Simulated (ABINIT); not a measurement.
# TePb (Fm-3m): G0W0 with ABINIT, start to end, part 2 of 3

How does a plane-wave GW calculation on TePb (Fm-3m) run from the first input to the gap?

ABINIT 10.8.3; PBE and many-body steps on it, plane waves. Known limits of the many-body steps: not at the basis limit; model gap, bands may invert with spin-orbit coupling; mesh may overstate the screening; no spin-orbit coupling; coarse k mesh.

So far. Step 2 (Ground state): The gap is direct, at (0.500, 0.000, 0.000).

## (3) Bands along the symmetry lines

Level of this step: DFT, PBE, plane waves, norm-conserving pseudopotentials (ABINIT).

The cheap functional maps the bands first; the places of the edges decide which points the dearer methods must see.

File run.abi:

```
acell 3*1.0 Angstrom
rprim 
  -0.000000000000 3.231000000000 3.231000000000
  3.231000000000 0.000000000000 3.231000000000
  3.231000000000 3.231000000000 0.000000000000
ntypat 2
znucl 52 82
natom 2
typat 1 2
xred 
  0.500000000000 0.500000000000 0.500000000000
  0.000000000000 -0.000000000000 -0.000000000000
pp_dirpath "pseudos"
pseudos "Te.upf, Pb.upf"
ecut 39
iscf -2
irdden 1
kptopt 0
nkpt 50
kpt 
  0.00000000 0.00000000 0.00000000
  0.06250000 0.00000000 0.06250000
  0.12500000 0.00000000 0.12500000
  0.18750000 0.00000000 0.18750000
  0.25000000 0.00000000 0.25000000
  0.31250000 0.00000000 0.31250000
  0.37500000 0.00000000 0.37500000
  0.43750000 0.00000000 0.43750000
  0.50000000 0.00000000 0.50000000
  0.51562500 0.03125000 0.51562500
  0.53125000 0.06250000 0.53125000
  0.54687500 0.09375000 0.54687500
  0.56250000 0.12500000 0.56250000
  0.57812500 0.15625000 0.57812500
  0.59375000 0.18750000 0.59375000
  0.60937500 0.21875000 0.60937500
  0.62500000 0.25000000 0.62500000
  0.37500000 0.37500000 0.75000000
  0.32812500 0.32812500 0.65625000
  0.28125000 0.28125000 0.56250000
  0.23437500 0.23437500 0.46875000
  0.18750000 0.18750000 0.37500000
  0.14062500 0.14062500 0.28125000
  0.09375000 0.09375000 0.18750000
  0.04687500 0.04687500 0.09375000
  0.00000000 0.00000000 0.00000000
  0.06250000 0.06250000 0.06250000
  0.12500000 0.12500000 0.12500000
  0.18750000 0.18750000 0.18750000
  0.25000000 0.25000000 0.25000000
  0.31250000 0.31250000 0.31250000
  0.37500000 0.37500000 0.37500000
  0.43750000 0.43750000 0.43750000
  0.50000000 0.50000000 0.50000000
  0.50000000 0.46875000 0.53125000
  0.50000000 0.43750000 0.56250000
  0.50000000 0.40625000 0.59375000
  0.50000000 0.37500000 0.62500000
  0.50000000 0.34375000 0.65625000
  0.50000000 0.31250000 0.68750000
  0.50000000 0.28125000 0.71875000
  0.50000000 0.25000000 0.75000000
  0.50000000 0.21875000 0.71875000
  0.50000000 0.18750000 0.68750000
  0.50000000 0.15625000 0.65625000
  0.50000000 0.12500000 0.62500000
  0.50000000 0.09375000 0.59375000
  0.50000000 0.06250000 0.56250000
  0.50000000 0.03125000 0.53125000
  0.50000000 0.00000000 0.50000000
istwfk *1
nband 30
nbdbuf 2
tolwfr 1e-08
nstep 40
prtwf 0
prtvol 0
indata_prefix "in"
outdata_prefix "out"
tmpdata_prefix "tmp"
```

Started as:

```sh
$ OMP_NUM_THREADS=1 mpirun -n 8 abinit run.abi > log
```

Numbers of over 12 decimals in the logs are rounded to 6 here.

The program printed:

```text
.Version 10.8.3 of ABINIT. v10.8.2 released Aug 2026.

 Symmetries : space group Fm -3 m (#225); Bravais cF (face-center cubic)
[... echo of the input left out ...]
== DATASET  1 ==================================================================
-   mpi_nproc: 8, omp_nthreads: 1 (-1 if OMP is not activated)

--- !DatasetInfo
iteration_state: {dtset: 1, }
dimensions: {natom: 2, nkpt: 50, mband: 30, nsppol: 1, nspinor: 1, nspden: 1, mpw: 5346, }
cutoff_energies: {ecut:  39.0, pawecutdg:  -1.0, }
electrons: {nelect:   4.60000000E+01, charge:   0.00000000E+00, occopt:   1.00000000E+00, tsmear:   1.00000000E-02, }

 Real(R)+Recip(G) space primitive vectors, cartesian coordinates (Bohr,Bohr^-1):
 R(1)=  0.0000000  6.1057051  6.1057051  G(1)= -0.0818906  0.0818906  0.0818906
 R(2)=  6.1057051  0.0000000  6.1057051  G(2)=  0.0818906 -0.0818906  0.0818906
 R(3)=  6.1057051  6.1057051  0.0000000  G(3)=  0.0818906  0.0818906 -0.0818906
 Unit cell volume ucvol=  4.5523692E+02 bohr^3
 Angles (23,13,12)=  6.00000000E+01  6.00000000E+01  6.00000000E+01 degrees

 getcut: wavevector=  0.0000  0.0000  0.0000  ngfft=  50  50  50
         ecut(hartree)=     39.000   => boxcut(ratio)=   2.06061

--- Pseudopotential description ------------------------------------------------
- Te Generated using ONCVPSP code by D. R. Hamann
- 52.00000  24.00000  220131                  znucl, zion, pspdat
12 -101130 3 -1 1294                          pspcod,pspxc,lmax,lloc,mmax
     nproj     2     2     2     2
  pspatm : epsatm=   28.89495404
         --- l  ekb(1:nproj) -->
             0    9.158100   -0.350391
             1    3.254928   -0.666646
             2   -3.247931   -0.911641
[...]
pspatm: atomic psp has been read  and splines computed

- Pb Generated using ONCVPSP code by D. R. Hamann
- 82.00000  22.00000  220131                  znucl, zion, pspdat
12 -101130 3 -1 1692                          pspcod,pspxc,lmax,lloc,mmax
     nproj     2     2     2     1
  pspatm : epsatm=   27.21822286
         --- l  ekb(1:nproj) -->
[...]
3    9.337611
 pspatm: atomic psp has been read  and splines computed

--------------------------------------------------------------------------------

================================================================================
 prteigrs : about to open file out_EIG
 Non-SCF case, kpt    1 (  0.00000  0.00000  0.00000), residuals and eigenvalues=
  6.48E-09  9.54E-09  2.45E-09  2.46E-09  3.20E-09  1.63E-09  3.22E-09  7.98E-09
  1.41E-09  1.98E-09  3.06E-09  8.02E-09  8.71E-09  2.05E-09  5.22E-09  1.61E-09
  2.10E-09  2.48E-09  6.54E-09  6.72E-09  2.81E-09  4.07E-09  5.17E-09  8.13E-09
  9.46E-09  2.94E-09  4.43E-09  3.19E-09  9.13E-09  9.68E-06
 -5.5753E+00 -4.8660E+00 -3.7382E+00 -3.7382E+00 -3.7382E+00 -2.7230E+00
 -2.7230E+00 -2.7230E+00 -1.0629E+00 -1.0629E+00 -1.0627E+00 -1.0627E+00
[...]
Non-SCF case, kpt    2 (  0.06250  0.00000  0.06250), residuals and eigenvalues=
[...]
Non-SCF case, kpt    3 (  0.12500  0.00000  0.12500), residuals and eigenvalues=
[...]
Non-SCF case, kpt   49 (  0.50000  0.03125  0.53125), residuals and eigenvalues=
[...]
Non-SCF case, kpt   50 (  0.50000  0.00000  0.50000), residuals and eigenvalues=
[...]
--- !ResultsGS
iteration_state: {dtset: 1, }
comment   : Summary of ground state results
lattice_vectors:
- [ -0.0000000,   6.1057051,   6.1057051, ]
- [  6.1057051,   0.0000000,   6.1057051, ]
- [  6.1057051,   6.1057051,   0.0000000, ]
lattice_lengths: [   8.63477,    8.63477,    8.63477, ]
lattice_angles: [ 60.000,  60.000,  60.000, ] # degrees, (23, 13, 12)
lattice_volume:   4.5523692E+02
convergence: {deltae:  0.000E+00, res2:  0.000E+00, residm:  9.944E-09, diffor:  0.000E+00, }
etotal    :  -4.90302971E+02
entropy   :   0.00000000E+00
fermie    :   2.65657788E-01
cartesian_stress_tensor: null
pressure_GPa: null
xred      :
- [  5.0000E-01,   5.0000E-01,   5.0000E-01, Te]
- [  0.0000E+00,   0.0000E+00,   0.0000E+00, Pb]
cartesian_forces: null
force_length_stats: {min: null, max: null, mean: null, }

 Integrated electronic density in atomic spheres:
 ------------------------------------------------
 Atom  Sphere_radius  Integrated_density
[...]
================================================================================

 ----iterations are completed or convergence reached----

 Mean square residual over all n,k,spin=   49.649E-10; max=  99.437E-10
 reduced coordinates (array xred) for    2 atoms
       0.500000000000      0.500000000000      0.500000000000
       0.000000000000      0.000000000000      0.000000000000

 cartesian coordinates (angstrom) at end:
    1      3.231000     3.231000     3.231000
    2      0.000000     0.000000     0.000000
 length scales=  1.889726125908  1.889726125908  1.889726125908 bohr
              =  1.000000000000  1.000000000000  1.000000000000 angstroms
 prteigrs : about to open file out_EIG
 Eigenvalues (hartree) for nkpt=  50  k points:
 kpt#   1, nband= 30, wtk=  1.00000, kpt=  0.0000  0.0000  0.0000 (reduced coord)
[...]
kpt#   2, nband= 30, wtk=  1.00000, kpt=  0.0625  0.0000  0.0625 (reduced coord)
[...]
kpt#   3, nband= 30, wtk=  1.00000, kpt=  0.1250  0.0000  0.1250 (reduced coord)
[...]
kpt#  49, nband= 30, wtk=  1.00000, kpt=  0.5000  0.0313  0.5313 (reduced coord)
[...]
0.46095    0.46749    0.51096    0.64633    0.66028    0.67330
 kpt#  50, nband= 30, wtk=  1.00000, kpt=  0.5000  0.0000  0.5000 (reduced coord)
[...]
-1.06325   -1.06324   -1.06309   -1.06309   -1.06303   -0.35139   -0.34914   -0.34868
  -0.34784   -0.34784   -0.11435   -0.00237    0.10055    0.16288    0.16288    0.38714
   0.46679    0.46679    0.51198    0.64323    0.66970    0.67129

== END DATASET(S) ==============================================================
================================================================================

 -outvars: echo values of variables after computation  --------
            nband          30
             nkpt          50
          spgroup         225
 [... the other variables as echoed above ...]

 Calculation completed.
```

Elapsed: 43 s, on 8 MPI ranks of Arm Neoverse N1, shared host; peak memory 0.65 GiB.

This step gave:

```yaml
gap: 0.7388 eV
k_of_the_valence_top: 0.5, 0.5, 0.5
k_of_the_conduction_bottom: 0.5, 0.5, 0.5
least_direct_gap: 0.7388 eV
```

The gap is 0.739 eV, as in the run before at this level.

The electronic bands at the labelled points (eV, zero at the top of the highest filled band):

```csv
point,band 20,band 21,band 22,band 23,band 24,band 25,band 26,band 27
Γ,-5.60,-1.35,-1.35,-1.35,4.08,4.08,4.08,5.83
halfway,-6.85,-2.15,-2.15,-1.40,2.60,4.08,4.50,4.50
X,-7.29,-4.49,-2.80,-2.80,3.31,5.47,5.47,6.70
halfway,-7.52,-4.40,-2.67,-2.59,3.61,4.91,5.05,6.49
U,-7.96,-4.11,-2.30,-2.08,3.58,3.79,5.14,5.94
jump to K,-7.96,-4.11,-2.30,-2.08,3.58,3.79,5.14,5.94
halfway,-7.31,-2.46,-0.76,-0.14,1.34,1.65,4.24,6.13
Γ,-5.60,-1.35,-1.35,-1.35,4.08,4.08,4.08,5.83
halfway,-7.01,-1.18,-1.18,-0.65,2.13,2.46,2.46,5.97
L,-8.58,-0.89,-0.89,0.00,0.74,1.28,1.28,8.39
halfway,-8.32,-2.77,-2.56,-0.46,1.34,3.57,4.03,6.85
W,-7.98,-3.78,-3.78,-0.36,1.68,5.23,5.23,6.86
halfway,-7.66,-4.30,-3.13,-1.85,3.67,3.93,5.79,6.29
X,-7.29,-4.49,-2.80,-2.80,3.31,5.47,5.47,6.70
```

The electronic bands as a text plot (rows in eV, shown from -8.0 to 5.8 only):

```
    5.5 |++        ++++    +     +++++++++++               ++++++
    5.0 |  ++   +++    ++++ ++                          ++++   +
    4.4 |  +++++        +     +++                      +    + +
    3.8 |++   ++++     ++++      ++++++++             +      ++
    3.2 | +       +++++                  +++         +         ++
    2.7 |     ++           +       ++      ++       ++      +
    2.1 |  ++               ++   ++         +++     +      +
    1.5 |    +                +++            +++++++ ++++++
    0.9 |                                      ++++++
    0.4 |
   -0.2 |    *                *****          **************
   -0.8 |  **               *********      **  *****       **
   -1.4 |**** **           ***     ************   ***
   -1.9 |    ***         ***     **                 **       **
   -2.5 |       ***********     *                    **        **
   -3.1 |                   ****                       *     ****
   -3.7 |         *        *                            *****
   -4.3 |          ********                                 *****
   -4.8 |
   -5.4 |*                            **
   -6.0 | ***                      ***  ***
   -6.6 |    *                   **        *
   -7.1 |     *********         *           *                  **
   -7.7 |              ****   **             **           *****
         Γ           X  U|K            Γ         L        W     X
```

## (4) Empty states on the mesh, 4×4×4 mesh, 277 bands

The sums over transitions need many empty states on a uniform mesh; this step solves for them.

File run.abi:

```
acell 3*1.0 Angstrom
rprim 
  -0.000000000000 3.231000000000 3.231000000000
  3.231000000000 0.000000000000 3.231000000000
  3.231000000000 3.231000000000 0.000000000000
ntypat 2
znucl 52 82
natom 2
typat 1 2
xred 
  0.500000000000 0.500000000000 0.500000000000
  0.000000000000 -0.000000000000 -0.000000000000
pp_dirpath "pseudos"
pseudos "Te.upf, Pb.upf"
ecut 39
ngkpt 4 4 4
nshiftk 1
shiftk 0 0 0
kptopt 1
chksymbreak 0
irdden 1
istwfk *1
nband 277
prtvol 0
optdriver 6
gwr_task "HDIAGO"
paral_kgb 0
occopt 1
indata_prefix "in"
outdata_prefix "out"
tmpdata_prefix "tmp"
```

The program printed:

```text
[banner, memory and clock lines left out]
.Version 10.8.3 of ABINIT. v10.8.2 released Aug 2026.

 Symmetries : space group Fm -3 m (#225); Bravais cF (face-center cubic)
[... echo of the input left out ...]
== DATASET  1 ==================================================================
-   mpi_nproc: 8, omp_nthreads: 1 (-1 if OMP is not activated)

--- !DatasetInfo
iteration_state: {dtset: 1, }
dimensions: {natom: 2, nkpt: 8, mband: 277, nsppol: 1, nspinor: 1, nspden: 1, mpw: 5346, }
cutoff_energies: {ecut:  39.0, pawecutdg:  -1.0, }
electrons: {nelect:   4.60000000E+01, charge:   0.00000000E+00, occopt:   1.00000000E+00, tsmear:   1.00000000E-02, }

.Using double precision arithmetic; gwpc =  8

- Reading GS density from: in_DEN

--- Pseudopotential description ------------------------------------------------
- Te Generated using ONCVPSP code by D. R. Hamann
- 52.00000  24.00000  220131                  znucl, zion, pspdat
12 -101130 3 -1 1294                          pspcod,pspxc,lmax,lloc,mmax
     nproj     2     2     2     2
  pspatm : epsatm=   28.89495404
         --- l  ekb(1:nproj) -->
             0    9.158100   -0.350391
             1    3.254928   -0.666646
             2   -3.247931   -0.911641
             3  -10.500497   -3.450012
 pspatm: atomic psp has been read  and splines computed

- Pb Generated using ONCVPSP code by D. R. Hamann
- 82.00000  22.00000  220131                  znucl, zion, pspdat
12 -101130 3 -1 1692                          pspcod,pspxc,lmax,lloc,mmax
     nproj     2     2     2     1
  pspatm : epsatm=   27.21822286
         --- l  ekb(1:nproj) -->
             0   15.655587    1.914583
             1    7.187683    1.168328
             2    3.424574    0.432546
             3    9.337611
 pspatm: atomic psp has been read  and splines computed

   2.58120614E+03                                ecore*ucvol(ha*bohr**3)

 Total charge density [el/Bohr^3]
)     Maximum=    4.2346E+00  at reduced coord.    0.4800    0.4800    0.5800
)     Minimum=    2.5660E-03  at reduced coord.    0.2600    0.2400    0.2400
   Integrated=    4.6000E+01

 === KS gaps after direct diagonalization ===
 Direct band gap semiconductor
 Fundamental gap:     0.739 (eV)
   VBM:     7.229 (eV) at k: [ 5.0000E-01,  0.0000E+00,  0.0000E+00]
   CBM:     7.968 (eV) at k: [ 5.0000E-01,  0.0000E+00,  0.0000E+00]
 Direct gap:         0.739 (eV) at k: [ 5.0000E-01,  0.0000E+00,  0.0000E+00]

== END DATASET(S) ==============================================================

 -outvars: echo values of variables after computation  --------
           etotal      0.0000000000E+00
            nband         277
             nkpt           8
          spgroup         225
 [... the other variables as echoed above ...]

 Calculation completed.
```

Run time: 2.9 min. Hardware: 8 MPI ranks; peak memory 12 GiB; 24 min of CPU time.

Numbers from this step:

- gap: 0.7389 eV
- k of the valence top: 0.5, 0, 0
- k of the conduction bottom: 0.5, 0, 0
- least direct gap: 0.7389 eV
- k points computed: 8
- lowest point of the top converged band, above the valence top: 123.1187 eV

On this mesh the gap is 0.739 eV.

## (5) Screening, 4×4×4 mesh, 269 bands, screening to 195.9 eV

The RPA dielectric matrix is built and inverted for each q.

This step: RPA screening on PBE, plane waves, norm-conserving pseudopotentials.

run.abi, as its differences from that of step 4:

```diff
@@ -20,10 +20,11 @@
 chksymbreak 0
-irdden 1
 istwfk *1
-nband 277
-prtvol 0
-optdriver 6
-gwr_task "HDIAGO"
-paral_kgb 0
 occopt 1
+irdwfk 1
+optdriver 3
+nband 269
+ecuteps 7.2
+inclvkb 2
+awtr 1
+symchi 1
 indata_prefix "in"
```

The program printed:

```text
.Version 10.8.3 of ABINIT. v10.8.2 released Aug 2026.

 Symmetries : space group Fm -3 m (#225); Bravais cF (face-center cubic)
[... echo of the input left out ...]
== DATASET  1 ==================================================================
-   mpi_nproc: 8, omp_nthreads: 1 (-1 if OMP is not activated)

--- !DatasetInfo
iteration_state: {dtset: 1, }
dimensions: {natom: 2, nkpt: 8, mband: 269, nsppol: 1, nspinor: 1, nspden: 1, mpw: 5346, }
cutoff_energies: {ecut:  39.0, pawecutdg:  -1.0, }
electrons: {nelect:   4.60000000E+01, charge:   0.00000000E+00, occopt:   1.00000000E+00, tsmear:   1.00000000E-02, }

 SCREENING: Calculation of the susceptibility and dielectric matrices

 Based on a program developped by R.W. Godby, V. Olevano, G. Onida, and L. Reining.
 Incorporated in ABINIT by V. Olevano, G.-M. Rignanese, and M. Torrent.
.Using double precision arithmetic ; gwpc =  8

[... cell and pseudopotentials left out ...]
--------------------------------------------------------------------------------

 ==== K-mesh for the wavefunctions ====
 Number of points in the irreducible wedge :     8
[... list of points left out ...]
 Together with 48 symmetry operations and time-reversal symmetry
 yields    64 points in the full Brillouin Zone.

 ==== Q-mesh for the screening function ====
 Number of points in the irreducible wedge :     8
[... list of points left out ...]
 Together with 48 symmetry operations and time-reversal symmetry
 yields    64 points in the full Brillouin Zone.

 setmesh: FFT mesh size selected  =    36x   36x   36
          total number of points  =        46656

 vcoul_init : cutoff-mode = AUXILIARY_FUNCTION
 q-points for optical limit:   1
     1)      0.000010    0.000020    0.000030

- screening: taking advantage of time-reversal symmetry
- Maximum band index for partially occupied states nbvw = 23
- Remaining bands to be divided among processors   nbcw = 246
- Number of bands treated by each node ~30

 Number of electrons calculated from density =   46.0000; Expected =   46.0000
 average of density, n =  0.101046
 r_s =    1.3319
 omega_plasma =   30.6631 [eV]

 calculating chi0 at frequencies [eV] :
  1    0.000000E+00    0.000000E+00
  2    0.000000E+00    3.066308E+01

--------------------------------------------------------------------------------
  q-point number  1        q = ( 0.000000, 0.000000, 0.000000) [r.l.u.]
--------------------------------------------------------------------------------
[... chi0 elements left out ...]
 For q-point:  0.000010 0.000020 0.000030
  dielectric constant =  38.5559
  dielectric constant without local fields =  41.2420

  Average fulfillment of the sum rule on Im[epsilon] for q-point    1 :     80.34  [%]
[... wings left out ...]
  q-point number  2        q = ( 0.250000, 0.000000, 0.000000) [r.l.u.]
--------------------------------------------------------------------------------
[... chi0 elements left out ...]
  Average fulfillment of the sum rule on Im[epsilon] for q-point    2 :     87.14  [%]

 [... 6 further q-points ...]
```

Elapsed: 5.4 min, on 8 MPI ranks; peak memory 3.8 GiB; 43 min of CPU time.

Numbers from this step:

| Quantity | Value |
| --- | --- |
| ε∞ with local fields, on this mesh, along the program's q direction | 38.56 |
| the same without local fields | 41.24 |
| plasma frequency | 30.66 eV |
| plane waves in the screening matrix | 411 |

Local fields lower ε∞ by 7 %.

(Continued in part 3 of 3.)

[Paths, hosts, dates, memory and timing lines, banners, echoed tables and standing remarks are left out of the program output.]

[Logs are printed without paths, hosts, clocks, repeated set-up lines and the standing remarks that a program may print on its own settings, such as how far it seeks lower states.]

[Runs of the session that timed out or met a known fault of the program may be left out.]

[Hosts, paths, dates, database ids (printed as entryN), source tags and the programs' standing remarks are cut or masked in the printed files.]

[G0W0 gaps are taken among the corrected bands and points alone; a level outside them can change the order at an edge.]

[Where the unnamed code stands beside ABINIT at settings called matched, ABINIT's density can come from a denser mesh and the files from another edition; pairs whose starting gaps differed by over 0.03 eV were left out, so agreement reads better than it is.]
